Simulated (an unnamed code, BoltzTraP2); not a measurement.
# CdSe (Cadmoselite): gap and masses at several levels of theory

Which level of theory is worth its cost for the band edges of CdSe (Cadmoselite)?

Calculated with the unnamed code; DFT PBEsol, scalar-relativistic, plane waves, PAW, in the first sound run; inputs show where later runs differ.

The database entry behind the starting cell differs from later determinations by our own check (inner coordinate of an old entry), so it need not match the best structure at ambient conditions.

## Step 1: Starting point

It takes space group P6_3mc (No. 186, hexagonal). Conventional cell: a = 4.300 Å, b = 4.300 Å, c = 7.020 Å, α = 90.00°, β = 90.00°, γ = 120.00°. Nearest to Cd lie 4 Se at 2.61 to 2.70 Å. Nearest to Se lie 4 Cd at 2.61 to 2.70 Å. Farther neighbours and most contacts between anions are not listed.

## Step 2: The cell as tabulated

The cell keeps its given size, so that the results do not carry the functional's error in volume. The ions relax in it.

Contents of input.yaml:

```yaml
crystal:
  lattice:
    - [4.3, 0.0, 0.0]
    - [-2.15, 3.723909, 0.0]
    - [0.0, 0.0, 7.02]
  atoms:
    - { symbol: Cd, position: [0.333333, 0.666667, 0.0] }
    - { symbol: Cd, position: [0.666667, 0.333333, 0.5] }
    - { symbol: Se, position: [0.333333, 0.666667, 0.385] }
    - { symbol: Se, position: [0.666667, 0.333333, 0.885] }
kpoints:
  mp_grid: { grid: [9, 9, 6] }
hamiltonian:
  xc: pbesol
scf:
  occupations: { method: gaussian, width: 0.02 }
output:
  forces: true
  stress: true
  eigenvalues: true
  populations: true
  write_density: true
  write_potential: true
  elf: true
  volumetric_format: npy
relax:
  adjacent_minimum: "off"
  f_tol: 0.001
  max_steps: 60
```

Launch:

```console
> dft run input.yaml --threads 4 --pin off --max-ram 9216MiB --backend cpu --events-out ev --progress --plain --runs-dir out
```

Numbers of over 12 decimals in the logs are rounded to 6 here.

Output:

```text
[...]
atoms:
    - { symbol: Cd, position: [0.333333, 0.666667, 0.0046828] }
    - { symbol: Cd, position: [0.666667, 0.333333, 0.504683] }
    - { symbol: Se, position: [0.333333, 0.666667, 0.380317] }
    - { symbol: Se, position: [0.666667, 0.333333, 0.880317] }
--- Löwdin populations: 4 sites ---
  site symbol       q [e]
     0     Cd     18.7763
     1     Cd     18.7763
     2     Se     17.0249
     3     Se     17.0249
  spilling = 0.005521 (of n_electrons = 72.000000)
[key lines of the parts left out:]
SCF converged after 2 iterations
Free energy (F): -27218.816546 eV
Fermi energy:    7.631759 eV
P = ⅓ Tr σ = 0.0567 GPa (0.567 kbar)
```

Elapsed: 23 s, on 4 threads of Arm Neoverse V2, shared host; peak memory 0.54 GiB; 89 s of CPU time.

Step by step:

| step | energy less that of the first step (eV) | largest force component (eV/Å) |
| --- | --- | --- |
| 1 | 0.0000 | 0.2643 |
| 2 | -0.0182 | 0.0071 |
| 3 | -0.0182 | 0.0069 |
| 4 | -0.0182 | 0.0004 |
| 5 | -0.0182 | 0.0004 |

The run keeps the 12 symmetry operations that it works with, so distortions that break them were not tested.

The atoms that moved most (Å):

```
atom     dx     dy      dz  length
 Se3  0.000  0.000  -0.033   0.033
 Cd2  0.000  0.000   0.033   0.033
 Cd1  0.000  0.000   0.033   0.033
 Se4  0.000  0.000  -0.033   0.033
```

The relaxed structure:

```xyz
4
Lattice="4.3000 0.0000 0.0000 -2.1500 3.7239 0.0000 0.0000 0.0000 7.0200" Properties=species:S:1:pos:R:3 pbc="T T T"
Cd    0.0000    2.4826    0.0329
Cd    2.1500    1.2413    3.5429
Se    0.0000    2.4826    2.6698
Se    2.1500    1.2413    6.1798
```

This step gave:

```yaml
free_energy: -27218.8165 eV
pressure: 0.05674 GPa
energy_per_atom: -6804.7041 eV
volume_per_atom: 28.10 Å³
vbm_k: 0, 0, 0
cbm_k: 0, 0, 0
gap_on_the_ground_state_mesh: 0.5405 eV
direct_gap_on_the_ground_state_mesh: 0.5405 eV
```

The relaxation ends 4.6 meV an atom lower, with a largest force component of 4.3e-4 eV/Å.

## Step 3: Curvature at the band edges

Central differences along 13 directions give the curvature at each extremum. Two step lengths are used, which the caption names.

Contents of input.yaml:

```yaml
crystal:
  lattice:
    - [4.2999998636, 0.0, 0.0]
    - [-2.1499999318, 3.7239091181, 0.0]
    - [0.0, 0.0, 7.02]
  atoms:
    - { symbol: Cd, position: [0.3333333333, 0.6666666667, 0.0046827954] }
    - { symbol: Cd, position: [0.6666666667, 0.3333333333, 0.5046827954] }
    - { symbol: Se, position: [0.3333333333, 0.6666666667, 0.3803172046] }
    - { symbol: Se, position: [0.6666666667, 0.3333333333, 0.8803172046] }
kpoints:
  mp_grid: { grid: [9, 9, 6] }
hamiltonian:
  xc: pbesol
scf:
  occupations: { method: gaussian, width: 0.01 }
  n_extra_bands: 10
output:
  eigenvalues: true
  eigenstates:
    kpoints:
      - [0.0, 0.0, 0.0]
      - [0.00547493, -0.002737465, 0.0]
      - [0.0, 0.004741428, 0.0]
      - [0.0, 0.0, 0.008938142]
      - [0.00387136, 0.001417016, 0.0]
      - [0.00387136, -0.005288376, 0.0]
      - [0.00387136, -0.00193568, 0.006320221]
      - [0.00387136, -0.00193568, -0.006320221]
      [... 98 more points cut here ...]
checkpoint:
  read: start.run
  write: ck
  compress: false
  write_wavefunctions: false
  write_every: 100000
```

Output:

```text
Warning: checkpoint.read: basis.xc_grid differs: saved 2, current 1 (points along each axis for each point of the dense box; where the key is left out runs that use forces, runs that use the stress, dielectric runs by a finite field, finite-displacement phonons, runs of phonons.displacement_patterns under a GGA or a meta-GGA, phonons by method: dfpt, dielectric runs by the response, runs on support functions, runs on [...]
[...]
--- Band table (eV; the first three rows and the last of 48) ---
  k-point 0: bands = [... 32 lower, 6.5878, 7.3079, 7.3612, 7.3612, 7.9018, 9.4669, 13.1577, 13.1577, ... 6 higher]
  k-point 1: bands = [... 32 lower, 6.6354, 6.6354, 7.3045, 7.3045, 8.5906, 9.5113, 13.1791, 13.1958, ... 6 higher]
  k-point 2: bands = [... 32 lower, 6.7682, 6.7682, 7.1537, 7.1537, 9.3157, 9.6141, 12.8802, 13.3237, ... 6 higher]
  k-point 47: bands = [... 32 lower, 4.8815, 4.8815, 6.2183, 6.2183, 11.0324, 11.0324, 13.0473, 13.0473, ... 6 higher]
[key lines of the parts left out:]
SCF converged after 2 iterations
Free energy (F): -27218.816556 eV
Fermi energy:    7.631570 eV
```

Wall time 13 s (4 threads); peak memory 0.57 GiB; 53 s of CPU time.

Numbers from this step:

- free energy: -27218.8166 eV
- gap: 0.5405 eV
- least direct gap at the extrema: 0.5405 eV

Principal masses from central differences at 0.008 and 0.03 1/Å; none where several bands meet, where no mass tensor could be fitted or where the gap at the point is too small for a parabola. Band extrema:

| band | point | k1 | k2 | k3 | valleys in the zone | degeneracy | E - E_VBM (eV) | direct gap there (eV) | m1 (m_e) | m2 (m_e) | m3 (m_e) | DOS mass of one valley (m_e) | conductivity mass (m_e) | non-parabolicity (1/eV) |
| --- | --- | --- | --- | --- | --- | --- | --- | --- | --- | --- | --- | --- | --- | --- |
| conduction | Γ | 0 | 0 | 0 | 1 | 1 | 0.5405 | 0.5405 | 0.0535 | 0.0552 | 0.0552 | 0.0546 | 0.0546 | 1.7 |
| valence | Γ | 0 | 0 | 0 | 1 | 2 | 0 | 0.5405 | - | - | - | - | - | - |

The refined gap is 0.540 eV, within a few meV of the value on the ground-state mesh.

## Step 4: Self-consistent run, LDA

This step: DFT LDA, scalar-relativistic, plane waves, PAW (unnamed code).

input.yaml, the sections that differ from step 3:

```yaml
hamiltonian:
  xc: lda
scf:
  occupations: { method: gaussian, width: 0.01 }
output:
  forces: true
  stress: true
  eigenvalues: true
  populations: true
  write_density: true
  write_potential: true
  elf: true
  volumetric_format: npy
# crystal, kpoints: as in step 3
# checkpoint: removed
```

Output:

```text
[...]
Crystal: 4 atoms, lattice volume = 112.410 Å³
Basis set: ecut = 420 eV, 2189 PW (Γ)
Bands: 44, of which v1, the nominal top of the filled ones, is band 36 counted from 1 (35 counted from 0)
Symmetry: 12 space group operations
[...]
k-points: 48 of 486 (time reversal used)
[...]
k-point 2: bands = [... 32 lower, 6.5772, 6.5772, 6.9643, 6.9643, 9.0162, 9.3121, 12.6264, 13.0800, ... 4 higher]
  k-point 47: bands = [... 32 lower, 4.6805, 4.6805, 6.0251, 6.0251, 10.7546, 10.7546, 12.7962, 12.7962, ... 4 higher]
--- Löwdin populations: 4 sites ---
  site symbol       q [e]
     0     Cd     18.7904
     1     Cd     18.7904
     2     Se     17.0074
     3     Se     17.0074
  spilling = 0.005616 (of n_electrons = 72.000000)
[key lines of the parts left out:]
SCF converged after 7 iterations
Free energy (F): -27004.445186 eV
Fermi energy:    7.367017 eV
P = ⅓ Tr σ = -1.9000 GPa (-19.000 kbar)
```

It took 6.5 s on 4 threads; peak memory 0.5 GiB; 25 s of CPU time.

Numbers from this step:

```yaml
free_energy: -27004.4452 eV
pressure: -1.900 GPa
energy_per_atom: -6751.1113 eV
gap_on_the_ground_state_mesh: 0.3880 eV
direct_gap_on_the_ground_state_mesh: 0.3880 eV
```

Between step 3 and this run (LDA and other band count) the value for the gap on the ground-state mesh moves from 0.541 eV to 0.388 eV.

## Step 5: Curvature at the band edges, LDA

Against step 3, at the same geometry, the functional changes.

input.yaml, the sections that differ from step 4:

```yaml
scf:
  occupations: { method: gaussian, width: 0.01 }
  n_extra_bands: 10
output:
  eigenvalues: true
  eigenstates:
    kpoints:
      - [0.0, 0.0, 0.0]
      - [0.00547493, -0.002737465, 0.0]
      - [0.0, 0.004741428, 0.0]
      - [0.0, 0.0, 0.008938142]
      - [0.00387136, 0.001417016, 0.0]
      - [0.00387136, -0.005288376, 0.0]
      - [0.00387136, -0.00193568, 0.006320221]
      - [0.00387136, -0.00193568, -0.006320221]
      [... 98 more points cut here ...]
checkpoint:
  read: start.run
  write: ck
  compress: false
  write_wavefunctions: false
  write_every: 100000
# crystal, kpoints, hamiltonian: as in step 4
```

Total energies of two functionals don't compare.

Output:

```text
[...]
Crystal: 4 atoms, lattice volume = 112.410 Å³
Basis set: ecut = 420 eV, 2189 PW (Γ)
Bands: 46, of which v1, the nominal top of the filled ones, is band 36 counted from 1 (35 counted from 0)
Symmetry: 12 space group operations
[...]
k-points: 48 of 486 (time reversal used)
[...]
--- Band table (eV; the first three rows and the last of 48) ---
  k-point 0: bands = [... 32 lower, 6.3963, 7.1172, 7.1729, 7.1729, 7.5609, 9.1665, 12.9074, 12.9074, ... 6 higher]
  k-point 1: bands = [... 32 lower, 6.4440, 6.4440, 7.1159, 7.1159, 8.2940, 9.2105, 12.9295, 12.9476, ... 6 higher]
  k-point 2: bands = [... 32 lower, 6.5772, 6.5772, 6.9643, 6.9643, 9.0162, 9.3121, 12.6264, 13.0800, ... 6 higher]
  k-point 47: bands = [... 32 lower, 4.6805, 4.6805, 6.0251, 6.0251, 10.7546, 10.7546, 12.7962, 12.7962, ... 6 higher]
[key lines of the parts left out:]
SCF converged after 2 iterations
Free energy (F): -27004.445186 eV
Fermi energy:    7.367017 eV
```

Wall time 13 s (4 threads); peak memory 0.57 GiB.

Numbers from this step:

```
gap                             : 0.388 eV
least direct gap at the extrema : 0.388 eV
```

Principal masses from central differences at 0.008 and 0.03 1/Å; none where several bands meet, where no mass tensor could be fitted or where the gap at the point is too small for a parabola. Band extrema:

```
      band  point  k1  k2  k3  valleys in the zone  degeneracy  E - E_VBM (eV)  direct gap there (eV)  m1 (m_e)  m2 (m_e)  m3 (m_e)  DOS mass of one valley (m_e)  conductivity mass (m_e)  non-parabolicity (1/eV)
conduction      Γ   0   0   0                    1           1           0.388                  0.388    0.0408    0.0408     0.041                        0.0409                   0.0409                      2.2
   valence      Γ   0   0   0                    1           2               0                  0.388         -         -         -                             -                        -                        -
```

The gap goes from 0.54 eV at the first level to 0.39 eV.

## Step 6: Ground state, PBE

The same cell under PBE, so that only the level of theory changes.

This step: DFT PBE, scalar-relativistic, plane waves, PAW (unnamed code).

input.yaml, the sections that differ from step 5:

```yaml
hamiltonian:
  xc: pbe
scf:
  occupations: { method: gaussian, width: 0.01 }
output:
  forces: true
  stress: true
  eigenvalues: true
  populations: true
  write_density: true
  write_potential: true
  elf: true
  volumetric_format: npy
# crystal, kpoints: as in step 5
# checkpoint: removed
```

Output:

```text
[...]
Crystal: 4 atoms, lattice volume = 112.410 Å³
Basis set: ecut = 420 eV, 2189 PW (Γ), exchange–correlation on 60×60×96 points (8 copies of the dense FFT grid, shifted against one another)
Bands: 44, of which v1, the nominal top of the filled ones, is band 36 counted from 1 (35 counted from 0)
Symmetry: 12 space group operations
[...]
k-points: 48 of 486 (time reversal used)
[...]
k-point 2: bands = [... 32 lower, 6.9091, 6.9091, 7.2896, 7.2896, 9.5413, 9.8517, 13.1130, 13.5330, ... 4 higher]
  k-point 47: bands = [... 32 lower, 5.0552, 5.0552, 6.3647, 6.3647, 11.2571, 11.2571, 13.3015, 13.3015, ... 4 higher]
--- Löwdin populations: 4 sites ---
  site symbol       q [e]
     0     Cd     18.7667
     1     Cd     18.7667
     2     Se     17.0414
     3     Se     17.0414
  spilling = 0.005331 (of n_electrons = 72.000000)
[key lines of the parts left out:]
SCF converged after 7 iterations
Free energy (F): -27449.532214 eV
Fermi energy:    7.828107 eV
P = ⅓ Tr σ = 2.9127 GPa (29.127 kbar)
```

Wall time 6.2 s (4 threads); peak memory 0.51 GiB; 24 s of CPU time.

Numbers from this step:

```yaml
free_energy: -27449.5322 eV
pressure: 2.913 GPa
energy_per_atom: -6862.3831 eV
gap_on_the_ground_state_mesh: 0.6679 eV
direct_gap_on_the_ground_state_mesh: 0.6679 eV
```

Against step 4 (now PBE), the gap on the ground-state mesh goes from 0.388 to 0.668 eV.

## Step 7: Curvature at the band edges, PBE

The geometry of step 5 again, with the functional changed.

input.yaml, the sections that differ from step 6:

```yaml
scf:
  occupations: { method: gaussian, width: 0.01 }
  n_extra_bands: 10
output:
  eigenvalues: true
  eigenstates:
    kpoints:
      - [0.0, 0.0, 0.0]
      - [0.00547493, -0.002737465, 0.0]
      - [0.0, 0.004741428, 0.0]
      - [0.0, 0.0, 0.008938142]
      - [0.00387136, 0.001417016, 0.0]
      - [0.00387136, -0.005288376, 0.0]
      - [0.00387136, -0.00193568, 0.006320221]
      - [0.00387136, -0.00193568, -0.006320221]
      [... 98 more points cut here ...]
checkpoint:
  read: start.run
  write: ck
  compress: false
  write_wavefunctions: false
  write_every: 100000
# crystal, kpoints, hamiltonian: as in step 6
```

Output:

```text
[...]
Crystal: 4 atoms, lattice volume = 112.410 Å³
Basis set: ecut = 420 eV, 2189 PW (Γ)
Bands: 46, of which v1, the nominal top of the filled ones, is band 36 counted from 1 (35 counted from 0)
Symmetry: 12 space group operations
[...]
k-points: 48 of 486 (time reversal used)
[...]
--- Band table (eV; the first three rows and the last of 48) ---
  k-point 0: bands = [... 32 lower, 6.7308, 7.4425, 7.4941, 7.4941, 8.1620, 9.7069, 13.3672, 13.3672, ... 6 higher]
  k-point 1: bands = [... 32 lower, 6.7778, 6.7778, 7.4382, 7.4382, 8.8157, 9.7508, 13.3997, 13.4053, ... 6 higher]
  k-point 2: bands = [... 32 lower, 6.9090, 6.9090, 7.2895, 7.2895, 9.5412, 9.8517, 13.1130, 13.5330, ... 6 higher]
  k-point 47: bands = [... 32 lower, 5.0552, 5.0552, 6.3647, 6.3647, 11.2571, 11.2571, 13.3015, 13.3015, ... 6 higher]
[key lines of the parts left out:]
SCF converged after 2 iterations
Free energy (F): -27449.532218 eV
Fermi energy:    7.828070 eV
```

It took 13 s on 4 threads; peak memory 0.57 GiB.

This step gave:

| Quantity | Value |
| --- | --- |
| gap | 0.6679 eV |
| least direct gap at the extrema | 0.6679 eV |

Principal masses from central differences at 0.008 and 0.03 1/Å; none where several bands meet, where no mass tensor could be fitted or where the gap at the point is too small for a parabola. Band extrema:

| band | point | k1 | k2 | k3 | valleys in the zone | degeneracy | E - E_VBM (eV) | direct gap there (eV) | m1 (m_e) | m2 (m_e) | m3 (m_e) | DOS mass of one valley (m_e) | conductivity mass (m_e) | non-parabolicity (1/eV) |
| --- | --- | --- | --- | --- | --- | --- | --- | --- | --- | --- | --- | --- | --- | --- |
| conduction | Γ | 0 | 0 | 0 | 1 | 1 | 0.6679 | 0.6679 | 0.0639 | 0.067 | 0.067 | 0.066 | 0.0659 | 1.4 |
| valence | Γ | 0 | 0 | 0 | 1 | 2 | 0 | 0.6679 | - | - | - | - | - | - |

The gap goes from 0.54 eV at the first level to 0.67 eV.

## Step 8: Ground state, r2SCAN

The same cell under r2SCAN, with the cutoff that its files recommend.

This step: DFT r2SCAN, scalar-relativistic, plane waves, PAW (unnamed code).

input.yaml, the sections that differ from step 7:

```yaml
hamiltonian:
  xc: r2scan
scf:
  occupations: { method: gaussian, width: 0.01 }
output:
  forces: true
  stress: true
  eigenvalues: true
  populations: true
# crystal, kpoints: as in step 7
# checkpoint: removed
```

Output:

```text
[...]
Crystal: 4 atoms, lattice volume = 112.410 Å³
Basis set: ecut = 500 eV, 2863 PW (Γ), exchange–correlation on 128×128×216 points (64 copies of the dense FFT grid, shifted against one another)
Bands: 44, of which v1, the nominal top of the filled ones, is band 36 counted from 1 (35 counted from 0)
Symmetry: 12 space group operations
[...]
k-point 2: bands = [... 32 lower, 6.6064, 6.6064, 6.9906, 6.9906, 9.6808, 10.0334, 13.3036, 13.7555, ... 4 higher]
  k-point 47: bands = [... 32 lower, 4.7164, 4.7164, 6.0509, 6.0509, 11.4433, 11.4433, 13.3188, 13.3188, ... 4 higher]
--- Löwdin populations: 4 sites ---
  site symbol       q [e]
     0     Cd     18.7249
     1     Cd     18.7249
     2     Se     17.0976
     3     Se     17.0976
  spilling = 0.004930 (of n_electrons = 72.000000)
[key lines of the parts left out:]
SCF converged after 7 iterations
Free energy (F): -27495.660330 eV
Fermi energy:    7.779020 eV
P = ⅓ Tr σ = 1.4622 GPa (14.622 kbar)
```

It took 13 s on 4 threads; peak memory 0.71 GiB.

Numbers from this step:

- free energy: -27495.6603 eV
- pressure: 1.462 GPa
- energy per atom: -6873.9151 eV
- gap on the ground-state mesh: 1.167 eV
- direct gap on the ground-state mesh: 1.167 eV

Between step 4 and this run (r2SCAN and cutoff 500 eV) the value for the gap on the ground-state mesh moves from 0.388 eV to 1.17 eV.

## Step 9: Effective masses, r2SCAN

The geometry of step 7 again, with the functional and the cutoff changed.

input.yaml, the sections that differ from step 8:

```yaml
scf:
  occupations: { method: gaussian, width: 0.01 }
  n_extra_bands: 10
output:
  eigenvalues: true
  eigenstates:
    kpoints:
      - [0.0, 0.0, 0.0]
      - [0.00547493, -0.002737465, 0.0]
      - [0.0, 0.004741428, 0.0]
      - [0.0, 0.0, 0.008938142]
      - [0.00387136, 0.001417016, 0.0]
      - [0.00387136, -0.005288376, 0.0]
      - [0.00387136, -0.00193568, 0.006320221]
      - [0.00387136, -0.00193568, -0.006320221]
      [... 98 more points cut here ...]
checkpoint:
  read: start.run
  write: ck
  compress: false
  write_wavefunctions: false
  write_every: 100000
# crystal, kpoints, hamiltonian: as in step 8
```

The cutoff isn't typed and follows the default for these files.

Output:

```text
[...]
Crystal: 4 atoms, lattice volume = 112.410 Å³
Basis set: ecut = 500 eV, 2863 PW (Γ), exchange–correlation on 128×128×216 points (64 copies of the dense FFT grid, shifted against one another)
Bands: 46, of which v1, the nominal top of the filled ones, is band 36 counted from 1 (35 counted from 0)
Symmetry: 12 space group operations
[...]
k-points: 48 of 486 (time reversal used)
[...]
--- Band table (eV; the first three rows and the last of 48) ---
  k-point 0: bands = [... 32 lower, 6.4254, 7.1442, 7.1957, 7.1957, 8.3622, 9.8848, 13.5998, 13.5998, ... 6 higher]
  k-point 1: bands = [... 32 lower, 6.4733, 6.5251, 7.1398, 7.1398, 8.9337, 9.9304, 13.6288, 13.6339, ... 6 higher]
  k-point 2: bands = [... 32 lower, 6.6064, 6.6064, 6.9906, 6.9906, 9.6807, 10.0334, 13.3036, 13.7555, ... 6 higher]
  k-point 47: bands = [... 32 lower, 4.7164, 4.7164, 6.0509, 6.0509, 11.4433, 11.4433, 13.3188, 13.3188, ... 6 higher]
[key lines of the parts left out:]
SCF converged after 2 iterations
Free energy (F): -27495.660330 eV
Fermi energy:    7.779005 eV
```

The job ended after 24 s (4 threads; peak memory 0.8 GiB; 95 s of CPU time).

This step gave:

```
gap                             : 1.167 eV
least direct gap at the extrema : 1.167 eV
```

Principal masses from central differences at 0.008 and 0.03 1/Å; none where several bands meet, where no mass tensor could be fitted or where the gap at the point is too small for a parabola. Band extrema:

| band | point | k1 | k2 | k3 | valleys in the zone | degeneracy | E - E_VBM (eV) | direct gap there (eV) | m1 (m_e) | m2 (m_e) | m3 (m_e) | DOS mass of one valley (m_e) | conductivity mass (m_e) | non-parabolicity (1/eV) |
| --- | --- | --- | --- | --- | --- | --- | --- | --- | --- | --- | --- | --- | --- | --- |
| conduction | Γ | 0 | 0 | 0 | 1 | 1 | 1.167 | 1.167 | 0.0955 | 0.103 | 0.103 | 0.1 | 0.1 | 0.81 |
| valence | Γ | 0 | 0 | 0 | 1 | 2 | 0 | 1.167 | - | - | - | - | - | - |

The gap goes from 0.54 eV at the first level to 1.17 eV.

(Part 1 of 2 ends here.)

[Launcher and loader lines and one remark on files are left out of these logs.]

[Logs are printed without paths, hosts, clocks, repeated set-up lines and the standing remarks that a program may print on its own settings, such as how far it seeks lower states.]

[Hosts, paths, dates, database ids (printed as entryN), source tags and the programs' standing remarks are cut or masked in the printed files.]
